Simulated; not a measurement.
# Collinear magnetic orders of Pd in P6_3/mmc, not its usual structure

A self-consistent run ends on one state, which hangs on the start. Several orders of Pd in P6_3/mmc, not its usual structure are therefore started and their energies compared.

Method: LDA; plane-wave spin-polarised DFT, collinear, default PAW files, self-consistent single point.

This is not the structure that Pd takes at ambient pressure and room temperature (fcc); it is a model or a phase of other conditions.

### Step 1. The starting structure

It takes space group P6_3/mmc (No. 194, hexagonal). The conventional cell has a = 2.784 Å, b = 2.784 Å, c = 4.629 Å, α = 90.00°, β = 90.00°, γ = 120.00°. Pd has 12 Pd at 2.78 to 2.82 Å nearest.

### Step 2. Order 1, typed as ferro ++

The first start has every moment pointing the same way.

File input.yaml:

```yaml
crystal:
  lattice:
    - [2.7836650458, 0.0, 0.0]
    - [-1.3918325229, 2.4107246453, 0.0]
    - [0.0, 0.0, 4.628893]
  atoms:
    - { symbol: Pd, position: [0.66666667, 0.33333333, 0.75], spin: 0.6 }
    - { symbol: Pd, position: [0.33333333, 0.66666667, 0.25], spin: 0.6 }
magnetization:
  spin_polarized: true
kpoints:
  mp_grid: { grid: [18, 18, 10] }
hamiltonian:
  xc: lda
scf:
  occupations: { method: fermi_dirac, width: 0.15 }
  lower_state_search: "off"
checkpoint:
  write: ground.run
  compress: false
  write_wavefunctions: false
  write_every: 100000
```

Command:

```bash
$ dft run input.yaml --threads 2 --pin off --max-ram 5120MiB --backend cpu --events-out ev --progress --plain --runs-dir out
```

Numbers of over 12 decimals in the logs are rounded to 6 here.

The log of the run:

```text
Engine: dft, aarch64-unknown-linux-gnu
Pseudopotentials: kind: paw
Pseudopotential: Pd, paw, valence charge 18, recommended cutoff 420 eV (normal), Pd.paw
Functional definition: SPW92
  exchange = slater_x
  correlation = pw_c
Crystal: 2 atoms, lattice volume = 31.063 Å³
Basis set: ecut = 420 eV, 591 PW (Γ)
Bands: 23, of which v1, the nominal top of the filled ones, is band 18 counted from 1 (17 counted from 0)
Symmetry: 24 space group operations
Space group: P63/mmc (ITA 194), of the structure as read, at distance tolerance 3.1e-5 Å
Magnetic group: BNS 194.263 (UNI 1493), of the structure as read, at distance tolerance 3.1e-5 Å
k-points: 222 of 3240
Non-local potential: Pd, projectors of the file, l = 0: 2, l = 1: 2, l = 2: 2, l = 3: 1
PAW form: soft (Blöchl's): semilocal exchange-correlation on the pseudo side does not see the compensation charge
PAW frozen core: Pd, regenerated for the run's functional, and the local potential with it (the file was generated under x = pbe(κ = 0.804, μ = 0.219515), c = pbe(β = 0.066725))
PAW one-centre angular grid: Pd, 590 points (default); XC on 64 Gauss nodes
Initial density: superposition of atomic densities (chi_scale 0.1, normalization cell)
Starting moments: Σ|m| = 1.2 μB on 2 of 2 sites
Initial wavefunctions: pseudopotential atomic-orbital guess
Functional: x = slater, c = lda
SCF iter   1: F=—  HF=-13691.663060 eV  |F-HF|=—  |Δ(HF+E_count)|=         —  Δρ=9.99e-2 (↑9.99e-2 ↓7.29e-2)  dr2=9.37e0  dr2_m=9.14e-2  M=0.699 μB ∫|m|=0.716 μB  β_m=0.30  ethr=3.10e-3  ⟨swp⟩=5.0  Hψ=43122  notcnv=0
preconditioner: auto → Kerker (q_TF=auto, 2.796 Å⁻¹)  [metal: Δε(μ)=0.005 eV  Ē_g=9.917 eV  σ=0.150 eV  W_gap=0.01  n_scr=10 (ndim 8)  ℏωp=29.8 eV  f_vac=0.000  D(μ)=3.50/eV (n_scr^D=36)]
spin=Collinear: Kerker preconditioning applied to the charge; magnetization (m = ρ↑ − ρ↓) channel mixes plain (no charge-response kernel on spin).
SCF iter   2: F=—  HF=-13689.916334 eV  |F-HF|=—  |Δ(HF+E_count)|=    1.75e0  Δρ=5.91e-2 (↑5.91e-2 ↓3.96e-2)  dr2=2.97e0  dr2_m=6.13e-2  M=0.624 μB ∫|m|=0.647 μB  β_m=0.30  ethr=3.10e-3  ⟨swp⟩=2.2  Hψ=20605  notcnv=0  defer=18
SCF iter   3: F=—  HF=-13689.105788 eV  |F-HF|=—  |Δ(HF+E_count)|=   8.11e-1  Δρ=2.28e-2 (↑1.70e-2 ↓2.28e-2)  dr2=1.21e-1  dr2_m=4.60e-2  M=0.543 μB ∫|m|=0.569 μB  β_m=0.30  ethr=3.10e-3  ⟨swp⟩=2.2  Hψ=17817  notcnv=0  defer=18
SCF iter   4: F=—  HF=-13689.090415 eV  |F-HF|=—  |Δ(HF+E_count)|=   1.54e-2  Δρ=1.18e-2 (↑1.18e-2 ↓1.06e-2)  dr2=4.25e-3  dr2_m=3.43e-2  M=0.487 μB ∫|m|=0.511 μB  β_m=0.30  ethr=3.36e-4  ⟨swp⟩=2.0  Hψ=22942  notcnv=0  defer=39
SCF iter   5: F=—  HF=-13689.094449 eV  |F-HF|=—  |Δ(HF+E_count)|=   4.03e-3  Δρ=9.72e-3 (↑9.44e-3 ↓9.72e-3)  dr2=1.27e-3  dr2_m=2.54e-2  M=0.438 μB ∫|m|=0.463 μB  β_m=0.30  ethr=1.18e-5  ⟨swp⟩=1.6  Hψ=11609  notcnv=0  defer=39
SCF iter   6: F=—  HF=-13689.096955 eV  |F-HF|=—  |Δ(HF+E_count)|=   2.51e-3  Δρ=8.29e-3 (↑8.29e-3 ↓8.06e-3)  dr2=6.10e-5  dr2_m=1.90e-2  M=0.396 μB ∫|m|=0.419 μB  β_m=0.30  ethr=3.53e-6  ⟨swp⟩=2.4  Hψ=15774  notcnv=0  defer=39
SCF iter   7: F=—  HF=-13689.099337 eV  |F-HF|=—  |Δ(HF+E_count)|=   2.38e-3  Δρ=7.20e-3 (↑7.20e-3 ↓7.08e-3)  dr2=2.82e-5  dr2_m=1.45e-2  M=0.358 μB ∫|m|=0.380 μB  β_m=0.30  ethr=1.69e-7  ⟨swp⟩=2.0  Hψ=14629  notcnv=0  defer=39
SCF iter   8: F=—  HF=-13689.101164 eV  |F-HF|=—  |Δ(HF+E_count)|=   1.83e-3  Δρ=6.28e-3 (↑6.27e-3 ↓6.28e-3)  dr2=7.78e-7  dr2_m=1.12e-2  M=0.324 μB ∫|m|=0.344 μB  β_m=0.30  ethr=7.84e-8  ⟨swp⟩=2.0  Hψ=17444  notcnv=0  defer=39
SCF iter   9: F=—  HF=-13689.102629 eV  |F-HF|=—  |Δ(HF+E_count)|=   1.47e-3  Δρ=5.58e-3 (↑5.54e-3 ↓5.58e-3)  dr2=8.63e-7  dr2_m=8.79e-3  M=0.293 μB ∫|m|=0.312 μB  β_m=0.30  ethr=2.78e-10  ⟨swp⟩=3.9  Hψ=30192  notcnv=0
SCF iter  10: F=—  HF=-13689.103794 eV  |F-HF|=—  |Δ(HF+E_count)|=   1.16e-3  Δρ=4.95e-3 (↑4.93e-3 ↓4.95e-3)  dr2=3.12e-7  dr2_m=6.95e-3  M=0.266 μB ∫|m|=0.283 μB  β_m=0.30  ethr=2.16e-9  ⟨swp⟩=3.1  Hψ=21207  notcnv=0  defer=35
[...]
spin-set hold released at iteration 10 (site moments contracting): the magnetisation degrees of freedom join the quasi-Newton model from the next iteration; the mixer history was flushed
SCF iter  11: F=—  HF=-13689.104721 eV  |F-HF|=—  |Δ(HF+E_count)|=   9.28e-4  Δρ=4.42e-3 (↑4.40e-3 ↓4.42e-3)  dr2=5.19e-7  dr2_m=5.54e-3  M=0.241 μB ∫|m|=0.257 μB  β_m=0.26  ethr=8.67e-10  ⟨swp⟩=3.0  Hψ=22114  notcnv=0  defer=35
SCF iter  12: F=—  HF=-13689.107120 eV  |F-HF|=—  |Δ(HF+E_count)|=   2.40e-3  Δρ=2.74e-3 (↑2.74e-3 ↓2.73e-3)  dr2=1.23e-7  dr2_m=2.13e-3  M=0.155 μB ∫|m|=0.166 μB  β_m=0.66  ethr=8.67e-10  ⟨swp⟩=3.5  Hψ=25566  notcnv=0  defer=35
SCF iter  13: F=—  HF=-13689.108750 eV  |F-HF|=—  |Δ(HF+E_count)|=   1.63e-3  Δρ=1.85e-4 (↑1.85e-4 ↓1.80e-4)  dr2=5.66e-7  dr2_m=9.02e-6  M=0.011 μB ∫|m|=0.013 μB  β_m=0.83  ethr=2.78e-10  ⟨swp⟩=4.6  Hψ=33537  notcnv=0
iter 14 did not close the SCF: its close was put off for a magnetic moment that had not settled (scf_convergence_deferred on its scf_iter line)
SCF iter  14: F=-13689.108761 eV  HF=-13689.108761 eV  |F-HF|=9.58e-8  |Δ(HF+E_count)|=   1.08e-5  Δρ=2.13e-5 (↑2.13e-5 ↓1.89e-5)  dr2=1.81e-8  dr2_m=9.80e-8  M=0.000 μB ∫|m|=0.001 μB  β_m=0.91  ethr=2.78e-10  ⟨swp⟩=1.0  Hψ=33973  notcnv=0
iter 15 did not close the SCF: its close was put off for a magnetic moment that had not settled (scf_convergence_deferred on its scf_iter line)
SCF iter  15: F=-13689.108761 eV  HF=-13689.108761 eV  |F-HF|=1.24e-9  |Δ(HF+E_count)|=   1.27e-7  Δρ=3.05e-6 (↑3.05e-6 ↓2.65e-6)  dr2=3.10e-9  dr2_m=1.11e-9  M=0.000 μB ∫|m|=0.000 μB  β_m=0.89  ethr=5.02e-11  ⟨swp⟩=1.0  Hψ=29988  notcnv=0
iter 16 did not close the SCF: its close was put off for a magnetic moment that had not settled (scf_convergence_deferred on its scf_iter line)
SCF iter  16: F=-13689.108761 eV  HF=-13689.108761 eV  |F-HF|=3.84e-10  |Δ(HF+E_count)|=  8.22e-10  Δρ=9.43e-7 (↑9.43e-7 ↓9.25e-7)  dr2=5.68e-10  dr2_m=7.30e-11  M=-0.000 μB ∫|m|=0.000 μB  β_m=0.87  ethr=8.60e-12  ⟨swp⟩=1.0  Hψ=29355  notcnv=0
SCF iter  17: F=-13689.108761 eV  HF=-13689.108761 eV  |F-HF|=3.64e-12  |Δ(HF+E_count)|=  4.73e-11  Δρ=2.42e-7 (↑2.42e-7 ↓1.97e-7)  dr2=1.37e-11  dr2_m=7.52e-12  M=-0.000 μB ∫|m|=0.000 μB  ethr=1.58e-12  ⟨swp⟩=1.0  Hψ=27930  notcnv=0
WARN: the starting moments were not kept: the SCF closed with an absolute magnetisation of 7.5e-6 μB, where they sum to 1.2 μB in size (2 sites). That is at most 0.1 of that sum. Measured as dr2_m measures the in/out step, that magnetisation stands 1.7e-11 eV from none, at or under the dr2_threshold of 1.0e-7 eV: it is no larger than a step whose dr2_m would equal this threshold. The system may hold no moment; this S [...]
SCF 1 converged in 17 iterations: F = -13689.108761 eV  dr2 = 1.37e-11
  greatest PAW one-centre occupation: 0.998 electrons in one spin orbital (limit 2), on the Pd atom at site 1 (counted from 0), in its partial waves of l = 0
SCF converged after 17 iterations
Magnetization: -0.0000 μB (18.0000 up, 18.0000 down)
Absolute magnetization: 0.0000 μB (∫|ρ↑−ρ↓|, with the PAW one-centre terms)
Spin contamination: 0.0000 ħ² per cell (⟨S²⟩ above its minimum at these occupations)
Per-site moments (μB) at R_I (Å): [(-3.5986190940915255e-6, 1.148262), (-3.5986190942824514e-6, 1.148262)]
Free energy (F): -13689.108761 eV
Harris-Foulkes:  -13689.108761 eV  (|F-HF|=3.64e-12)
Internal energy: -13688.840515 eV  (E = F + TS)
E sigma→0 (E₀):  -13688.974638 eV
Entropy (-TS):   -0.268245 eV (-134.123 meV/atom)
Fermi energy:    18.186340 eV
--- Per-component energies (eV) ---
  E_band       = -325.777807
  E_kinetic    = 1024.124926
  E_local      = -3649.474914  (includes V_loc(G=0)·N_el)
  E_nonlocal   = 446.132908
  E_hartree    = 1468.817963
  E_xc         = -333.986027
  E_vxc        = -420.865323  (∫ρ·V_xc dr)
  E_paw        = -7245.344810  (= ΣΔE_a)
  E_vpaw       = -663.331905  (= ΣTr[D̂ρ^β])
  E_aug_tail   = 0.000422  (compensation charges beyond the density's cutoff)
  E_ewald      = -5400.472451
  E_core_change = 1.361468  (= ΣΔE_core)
  E_smearing   = -0.268245  (= −TS)
  E_closure    = -0.000000  (closes the sum)
  Σ components = -13689.108761   (vs F -13689.108761, Δ=0.00e0)
```

It took 16 s on 2 threads of Arm Neoverse V1, shared host; peak memory 0.48 GiB; 31 s of CPU time.

The site moment vanishes on all atoms.

The run ends non-magnetic by the rule used here (no moment over 0.15 μB; the largest is 0.000).

### Step 3. Order 2, typed as antiferro +−

Now an order with opposed moments, at the same cutoff and smearing.

input.yaml: that of step 2 with these lines changed.

```diff
@@ -7,3 +7,3 @@
     - { symbol: Pd, position: [0.66666667, 0.33333333, 0.75], spin: 0.6 }
-    - { symbol: Pd, position: [0.33333333, 0.66666667, 0.25], spin: 0.6 }
+    - { symbol: Pd, position: [0.33333333, 0.66666667, 0.25], spin: -0.6 }
 magnetization:
```

The log of the run:

```text
[...]
Crystal: 2 atoms, lattice volume = 31.063 Å³
Basis set: ecut = 420 eV, 591 PW (Γ)
Bands: 23, of which v1, the nominal top of the filled ones, is band 18 counted from 1 (17 counted from 0)
Symmetry: 12 space group operations
[...]
k-points: 222 of 3240 (time reversal used)
[...]
Starting moments: Σ|m| = 1.2 μB on 2 of 2 sites
Starting magnetic order: antiferromagnet; an inversion exchanges its spin sublattices: spin-degenerate at every k-point
[...]
SCF iter   1: F=—  HF=-13691.633999 eV  |F-HF|=—  |Δ(HF+E_count)|=         —  Δρ=9.03e-2 (↑9.03e-2 ↓9.03e-2)  dr2=9.38e0  dr2_m=2.31e-1  M=-0.000 μB ∫|m|=0.403 μB  β_m=0.30  ethr=3.10e-3  ⟨swp⟩=5.0  Hψ=42977  notcnv=0
[...]
SCF iter  14: F=-13689.108761 eV  HF=-13689.108761 eV  |F-HF|=3.02e-9  |Δ(HF+E_count)|=   1.78e-9  Δρ=1.76e-6 (↑1.64e-6 ↓1.76e-6)  dr2=3.33e-9  dr2_m=3.03e-11  M=0.000 μB ∫|m|=0.000 μB  ethr=2.94e-11  ⟨swp⟩=1.0  Hψ=25677  notcnv=0
[...]
SCF 1 converged in 14 iterations: F = -13689.108761 eV  dr2 = 3.33e-9
[...]
SCF converged after 14 iterations
Magnetization: 0.0000 μB (18.0000 up, 18.0000 down)
Absolute magnetization: 0.0000 μB (∫|ρ↑−ρ↓|, with the PAW one-centre terms)
[...]
Per-site moments (μB) at R_I (Å): [(-1.6573423963734819e-6, 1.148262), (1.8130391188439593e-6, 1.148262)]
Free energy (F): -13689.108761 eV
[...]
Internal energy: -13688.840516 eV  (E = F + TS)
E sigma→0 (E₀):  -13688.974638 eV
Entropy (-TS):   -0.268245 eV (-134.123 meV/atom)
Fermi energy:    18.186312 eV
[...]
```

Wall time 24 s (2 threads); peak memory 0.55 GiB; 47 s of CPU time.

The site moment vanishes on all atoms.

The run ends non-magnetic by the rule used here (no moment over 0.15 μB; the largest is 0.000).

### Step 4. Results

| Item | Value |
| --- | --- |
| lowest state found | non-magnetic |
| starts that kept a moment | 0 of 2 |

**Reading.** None of the 2 starts keeps a moment, so these runs find no magnetism at this level; orders in larger cells may still exist. The runs' energies spread over under 0.001 meV an atom.

**Limits.** Only free energies at a smearing of 0.15 eV are compared; with states at the Fermi level the differences shift at zero width. Only 1 distinct end states were reached, which is no proof of the ground state: further patterns and wavevectors are not in the ranking. The cell is a computed entry of a database, at its computed volume; whether it is the phase that this substance takes at low temperature was not checked, so the results belong to this structure alone. The program's own search for lower states was off in the run that this rests on.

[Logs and program files are shortened in this print: banners, set-up blocks, solver, clock and traceback lines can be left out without a mark of their own.]

[Logs are printed without paths, hosts, clocks, repeated set-up lines and the standing remarks that a program may print on its own settings, such as how far it seeks lower states.]

[Hosts, paths, dates, database ids (printed as entryN), source tags and the programs' standing remarks are cut or masked in the printed files.]

[Where a cell is said to come from a database of computed structures, the database is the Materials Project.]
